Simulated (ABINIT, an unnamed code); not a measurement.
# Ag (Silver): electron-phonon coupling

Aim: phonons of metallic Ag (Silver) and how strongly they couple to the electrons.

Program: ABINIT 10.8.3. Level of theory: DFT PBE, scalar-relativistic, plane waves, PseudoDojo norm-conserving pseudopotentials. Results are calculated unless marked as measured.

**1. The structure**

It takes space group Fm-3m (No. 225, cubic). Conventional cell: a = 4.085 Å, b = 4.085 Å, c = 4.085 Å, α = 90.00°, β = 90.00°, γ = 90.00°. Ag has 12 Ag at 2.89 Å nearest.

As a file:

```cif
data_structure
_symmetry_space_group_name_H-M 'Fm-3m'
_symmetry_Int_Tables_number 225
_cell_length_a 4.0855
_cell_length_b 4.0855
_cell_length_c 4.0855
_cell_angle_alpha 90.000
_cell_angle_beta 90.000
_cell_angle_gamma 90.000
_cell_volume 68.19
loop_
_atom_site_label
_atom_site_type_symbol
_atom_site_symmetry_multiplicity
_atom_site_Wyckoff_symbol
_atom_site_fract_x
_atom_site_fract_y
_atom_site_fract_z
_atom_site_occupancy
Ag1 Ag 4 a 0.00000 0.00000 0.00000 1
```

**2. A probe with smearing**

A first run with smearing and empty bands tells whether the crystal has a gap, which decides between fixed occupations and smearing later on.

Contents of probe.abi:

```
# ground state
tolvrs 1.0d-08
prtden 1
prtwf 1

# basis, mesh and filling
ecut 37.0
ngkpt 8 8 8
nshiftk 1
shiftk 0.0 0.0 0.0
istwfk *1
occopt 7
tsmear 0.005
nband 16
nstep 100
diemac 9.0
prtebands 0
prtgsr 0

# cell and atoms
acell 3*1.0 Angstrom
rprim 
    0.0 2.04275 2.04275
    2.04275 0.0 2.04275
    2.04275 2.04275 0.0
ntypat 1
znucl 47
natom 1
typat 1
xred 
    0.0 0.0 0.0
pp_dirpath "./pseudo"
pseudos "Ag.upf"
```

Started as:

```bash
$ OMP_NUM_THREADS=1 mpirun -n 16 abinit probe.abi > probe.log
```

Numbers of over 12 decimals in the logs are rounded to 6 here.

probe.abo, the main output file:

```text
[banners, grids, parts of the stress and lines that vanish by symmetry left out]
- input  file    -> probe.abi
- output file    -> probe.abo
- root for input  files -> probei
[...]
Symmetries : space group Fm -3 m (#225); Bravais cF (face-center cubic)
[...]
mpw =        1254          nfft =       27000          nkpt =          29
[...]
== DATASET  1 ==================================================================
[...]
-    --> not optimal distribution: autoparal keyword recommended in input file <--
[...]
cutoff_energies: {ecut:  37.0, pawecutdg:  -1.0, }
[...]
ETOT  1  -154.96777303303    -1.550E+02 1.262E-01 5.361E+01
 ETOT  2  -154.99262485569    -2.485E-02 4.772E-03 7.506E+01
 ETOT  3  -155.01717048844    -2.455E-02 9.693E-04 1.740E-02
 ETOT  4  -155.01717709231    -6.604E-06 1.474E-03 4.883E-04
 ETOT  5  -155.01717718852    -9.621E-08 4.415E-04 1.386E-05
 ETOT  6  -155.01717719177    -3.245E-09 3.645E-04 1.417E-07
 ETOT  7  -155.01717719179    -1.941E-11 1.765E-04 1.123E-09
 At SCF step    7       vres2   =  1.12E-09 < tolvrs=  1.00E-08 =>converged.
[...]
sigma(1 1)= -1.14510440E-04  sigma(3 2)=  0.00000000E+00
  sigma(2 2)= -1.14510440E-04  sigma(3 1)=  0.00000000E+00
  sigma(3 3)= -1.14510440E-04  sigma(2 1)=  0.00000000E+00
[...]
convergence: {deltae: -1.941E-11, res2:  1.123E-09, residm:  1.765E-04, diffor: null, }
etotal    :  -1.55017177E+02
[...]
sigma(1 1)= -1.14510440E-04  sigma(3 2)=  0.00000000E+00
  sigma(2 2)= -1.14510440E-04  sigma(3 1)=  0.00000000E+00
  sigma(3 3)= -1.14510440E-04  sigma(2 1)=  0.00000000E+00
[...]
- sigma(1 1)= -3.36901346E+00  sigma(3 2)=  0.00000000E+00
- sigma(2 2)= -3.36901346E+00  sigma(3 1)=  0.00000000E+00
- sigma(3 3)= -3.36901346E+00  sigma(2 1)=  0.00000000E+00
[...]
fcart     -0.0000000000E+00 -0.0000000000E+00 -0.0000000000E+00
           strten     -1.1451044009E-04 -1.1451044009E-04 -1.1451044009E-04
================================================================================

[key lines of the parts left out:]
pressure_GPa:   3.3690E+00
```

Elapsed: 2.4 s, on 16 MPI ranks of Arm Neoverse V2, shared host; 35 s of CPU time.

This step gave:

```yaml
volume_per_atom: 17.05 Å³
pressure: 3.369 GPa
gap_on_the_k_mesh: 0 eV
```

No gap opens on this mesh, so smearing is kept; the printed pressure holds the stress of the finite basis too.

**3. Relaxing the cell and atoms**

The harmonic expansion needs vanishing forces, and a free crystal bears no stress, so cell and atoms are brought to rest. Stress is more sensitive to the basis than forces are: the last 3 Ha under the cutoff are smoothed with ecutsm, and the cutoff is raised above that of the later runs.

Contents of relax.abi:

```
# relaxation
ionmov 2
optcell 2
dilatmx 1.08
ntime 40
tolmxf 1.0d-05
tolvrs 1.0d-14
prtwf 0
prtden 0
chksymtnons 0

# basis, mesh and filling
ecut 46.0
ecutsm 3.0
ngkpt 16 16 16
nshiftk 1
shiftk 0.0 0.0 0.0
istwfk *1
occopt 7
tsmear 0.01
nband 16
nstep 100
diemac 1000000.0
prtebands 0
prtgsr 0

# cell and atoms
acell 3*1.0 Angstrom
rprim 
    0.0 2.04275 2.04275
    2.04275 0.0 2.04275
    2.04275 2.04275 0.0
ntypat 1
znucl 47
natom 1
typat 1
xred 
    0.0 0.0 0.0
pp_dirpath "./pseudo"
pseudos "Ag.upf"
```

Started as:

```bash
$ OMP_NUM_THREADS=1 mpirun -n 16 abinit relax.abi > relax.log
```

relax.abo, the main output file:

```text
[banners, grids, parts of the stress and lines that vanish by symmetry left out]
- input  file    -> relax.abi
- output file    -> relax.abo
- root for input  files -> relaxi
[...]
Symmetries : space group Fm -3 m (#225); Bravais cF (face-center cubic)
[...]
mpw =        2200          nfft =       64000          nkpt =         145
[...]
== DATASET  1 ==================================================================
[...]
cutoff_energies: {ecut:  46.0, pawecutdg:  -1.0, }
[...]
ETOT  1  -154.96495616004    -1.550E+02 1.073E-01 1.214E+02
 ETOT  2  -154.99961727163    -3.466E-02 2.880E-02 1.394E+02
 ETOT  3  -155.01893721692    -1.932E-02 1.668E-03 2.822E-02
 ETOT  4  -155.01894229935    -5.082E-06 1.632E-03 9.004E-04
 ETOT  5  -155.01894234956    -5.021E-08 1.077E-03 1.408E-05
[...]
At SCF step   10       vres2   =  5.69E-16 < tolvrs=  1.00E-14 =>converged.
[...]
sigma(1 1)= -1.60943477E-04  sigma(3 2)=  0.00000000E+00
  sigma(2 2)= -1.60943477E-04  sigma(3 1)=  0.00000000E+00
  sigma(3 3)= -1.60943477E-04  sigma(2 1)=  0.00000000E+00
[...]
convergence: {deltae: -2.956E-12, res2:  5.689E-16, residm:  6.939E-04, diffor: null, }
etotal    :  -1.55018942E+02
[...]
ETOT  1  -155.00690216339    -1.550E+02 3.734E-04 9.965E+01
[...]
At SCF step   10       vres2   =  1.01E-15 < tolvrs=  1.00E-14 =>converged.
[...]
sigma(1 1)= -1.05212955E-04  sigma(3 2)=  0.00000000E+00
  sigma(2 2)= -1.05212955E-04  sigma(3 1)=  0.00000000E+00
  sigma(3 3)= -1.05212955E-04  sigma(2 1)=  0.00000000E+00
[...]
convergence: {deltae: -1.009E-11, res2:  1.013E-15, residm:  5.206E-05, diffor: null, }
etotal    :  -1.55019165E+02
[...]
ETOT  1  -154.96646324964    -1.550E+02 3.033E-05 4.164E+02
[...]
At SCF step   11       vres2   =  6.63E-18 < tolvrs=  1.00E-14 =>converged.
[...]
sigma(1 1)= -8.47059400E-06  sigma(3 2)=  0.00000000E+00
  sigma(2 2)= -8.47059400E-06  sigma(3 1)=  0.00000000E+00
  sigma(3 3)= -8.47059400E-06  sigma(2 1)=  0.00000000E+00
[...]
convergence: {deltae: -1.441E-11, res2:  6.628E-18, residm:  4.142E-05, diffor: null, }
etotal    :  -1.55019350E+02
[...]
ETOT  1  -155.01897381854    -1.550E+02 3.574E-05 3.048E+00
[...]
At SCF step    9       vres2   =  1.95E-16 < tolvrs=  1.00E-14 =>converged.
[...]
sigma(1 1)= -5.23479798E-07  sigma(3 2)=  0.00000000E+00
  sigma(2 2)= -5.23479798E-07  sigma(3 1)=  0.00000000E+00
  sigma(3 3)= -5.23479798E-07  sigma(2 1)=  0.00000000E+00
[...]
convergence: {deltae:  6.764E-12, res2:  1.946E-16, residm:  6.127E-06, diffor: null, }
etotal    :  -1.55019351E+02
[...]
ETOT  1  -155.01934934844    -1.550E+02 3.915E-06 1.316E-02
[...]
ETOT  7  -155.01935097202     2.274E-12 8.257E-07 7.694E-14
 ETOT  8  -155.01935097202    -2.018E-12 7.068E-07 1.846E-16
 At SCF step    8       vres2   =  1.85E-16 < tolvrs=  1.00E-14 =>converged.
[...]
sigma(1 1)= -2.92295197E-09  sigma(3 2)=  0.00000000E+00
  sigma(2 2)= -2.92295196E-09  sigma(3 1)=  0.00000000E+00
  sigma(3 3)= -2.92295196E-09  sigma(2 1)=  0.00000000E+00
[...]
convergence: {deltae: -2.018E-12, res2:  1.846E-16, residm:  7.068E-07, diffor: null, }
etotal    :  -1.55019351E+02
[...]
At Broyd/MD step   5, gradients are converged :
[...]
sigma(1 1)= -2.92295197E-09  sigma(3 2)=  0.00000000E+00
  sigma(2 2)= -2.92295196E-09  sigma(3 1)=  0.00000000E+00
  sigma(3 3)= -2.92295196E-09  sigma(2 1)=  0.00000000E+00
[...]
- sigma(1 1)= -8.59962160E-05  sigma(3 2)=  0.00000000E+00
- sigma(2 2)= -8.59962156E-05  sigma(3 1)=  0.00000000E+00
- sigma(3 3)= -8.59962156E-05  sigma(2 1)=  0.00000000E+00
[...]
fcart     -0.0000000000E+00 -0.0000000000E+00 -0.0000000000E+00
           strten     -2.9229519707E-09 -2.9229519569E-09 -2.9229519569E-09
================================================================================

[key lines of the parts left out:]
pressure_GPa:   8.5996E-05
Total energy (etotal) [Ha]= -1.55019350972020E+02
```

Wall time 51 s (16 MPI ranks); 14 min of CPU time.

Step by step:

```
step  energy less that of the first step (eV)  largest force (eV/Å)  volume (Å³)
   1                                   0.0000                0.0000        17.05
   2                                  -0.0060                0.0000        17.30
   3                                  -0.0111                0.0000        17.79
   4                                  -0.0111                0.0000        17.84
   5                                  -0.0111                0.0000        17.84
```

```
conventional cell, symmetrised  before  after  change
                         a (Å)   4.085  4.148  +1.5 %
                         b (Å)   4.085  4.148  +1.5 %
                         c (Å)   4.085  4.148  +1.5 %
              volume (Å³/atom)   17.05  17.84  +4.6 %
```

Final coordinates:

```
Ag
1.0
     0.00000    2.07391    2.07391
     2.07391    0.00000    2.07391
     2.07391    2.07391    0.00000
Ag
1
Direct
  0.00000 0.00000 0.00000
```

Read from the output:

```yaml
volume_per_atom: 17.84 Å³
pressure: 8.60e-5 GPa
```

The volume changes by +4.6 % in this run and stands +4.6 % from the first cell.

**4. Self-consistent run for the response**

The response is built on these wavefunctions, so the potential is converged far more tightly than an energy would need. Smearing stays on, as the first look found no gap above 0.3 eV.

Contents of gs.abi:

```
# ground state
tolvrs 1.0d-16
prtden 1
prtwf 1

# basis, mesh and filling
ecut 37.0
ngkpt 16 16 16
nshiftk 1
shiftk 0.0 0.0 0.0
istwfk *1
occopt 7
tsmear 0.01
nband 16
nstep 100
diemac 1000000.0
prtebands 0
prtgsr 0

# cell and atoms
acell 3*1.0 Angstrom
rprim 
    0.0 2.07390789 2.07390789
    2.07390789 0.0 2.07390789
    2.07390789 2.07390789 0.0
ntypat 1
znucl 47
natom 1
typat 1
xred 
    0.0 0.0 0.0
pp_dirpath "./pseudo"
pseudos "Ag.upf"
```

Started as:

```bash
$ OMP_NUM_THREADS=1 mpirun -n 16 abinit gs.abi > gs.log
```

gs.abo, the main output file:

```text
[banners, grids, parts of the stress and lines that vanish by symmetry left out]
- input  file    -> gs.abi
- output file    -> gs.abo
- root for input  files -> gsi
[...]
Symmetries : space group Fm -3 m (#225); Bravais cF (face-center cubic)
[...]
mpw =        1316          nfft =       32768          nkpt =         145
[...]
== DATASET  1 ==================================================================
[...]
cutoff_energies: {ecut:  37.0, pawecutdg:  -1.0, }
[...]
ETOT  1  -154.97041350141    -1.550E+02 1.089E-01 5.962E+01
 ETOT  2  -154.99899177899    -2.858E-02 1.019E-02 7.098E+01
 ETOT  3  -155.01882531505    -1.983E-02 1.572E-03 1.078E-02
 ETOT  4  -155.01882896705    -3.652E-06 1.118E-03 5.060E-04
 ETOT  5  -155.01882902048    -5.343E-08 2.555E-04 1.051E-05
[...]
ETOT 10  -155.01882902153     7.475E-12 1.053E-03 4.993E-16
 ETOT 11  -155.01882902154    -4.832E-12 4.584E-04 4.015E-20
 At SCF step   11       vres2   =  4.01E-20 < tolvrs=  1.00E-16 =>converged.
[...]
sigma(1 1)=  6.20057051E-05  sigma(3 2)=  0.00000000E+00
  sigma(2 2)=  6.20057051E-05  sigma(3 1)=  0.00000000E+00
  sigma(3 3)=  6.20057051E-05  sigma(2 1)=  0.00000000E+00
[...]
convergence: {deltae: -4.832E-12, res2:  4.015E-20, residm:  4.584E-04, diffor: null, }
etotal    :  -1.55018829E+02
[...]
sigma(1 1)=  6.20057051E-05  sigma(3 2)=  0.00000000E+00
  sigma(2 2)=  6.20057051E-05  sigma(3 1)=  0.00000000E+00
  sigma(3 3)=  6.20057051E-05  sigma(2 1)=  0.00000000E+00
[...]
- sigma(1 1)=  1.82427083E+00  sigma(3 2)=  0.00000000E+00
- sigma(2 2)=  1.82427083E+00  sigma(3 1)=  0.00000000E+00
- sigma(3 3)=  1.82427083E+00  sigma(2 1)=  0.00000000E+00
[...]
fcart     -0.0000000000E+00 -0.0000000000E+00 -0.0000000000E+00
           strten      6.2005705052E-05  6.2005705052E-05  6.2005705052E-05
================================================================================

[key lines of the parts left out:]
pressure_GPa:  -1.8243E+00
```

The job ended after 5.8 s (16 MPI ranks).

Numbers from this step:

```yaml
pressure: -1.824 GPa
```

The cell stands at -1.8 GPa: the relaxation ran with a smoothed and higher cutoff, and the difference is a stress of the finite basis.

(Part 1 of 6 ends here.)

[Host names and launcher messages were left out of these logs when they were recorded.]

[Logs are printed without paths, hosts, clocks, repeated set-up lines and the standing remarks that a program may print on its own settings, such as how far it seeks lower states.]

[Hosts, paths, dates, database ids (printed as entryN), source tags and the programs' standing remarks are cut or masked in the printed files.]
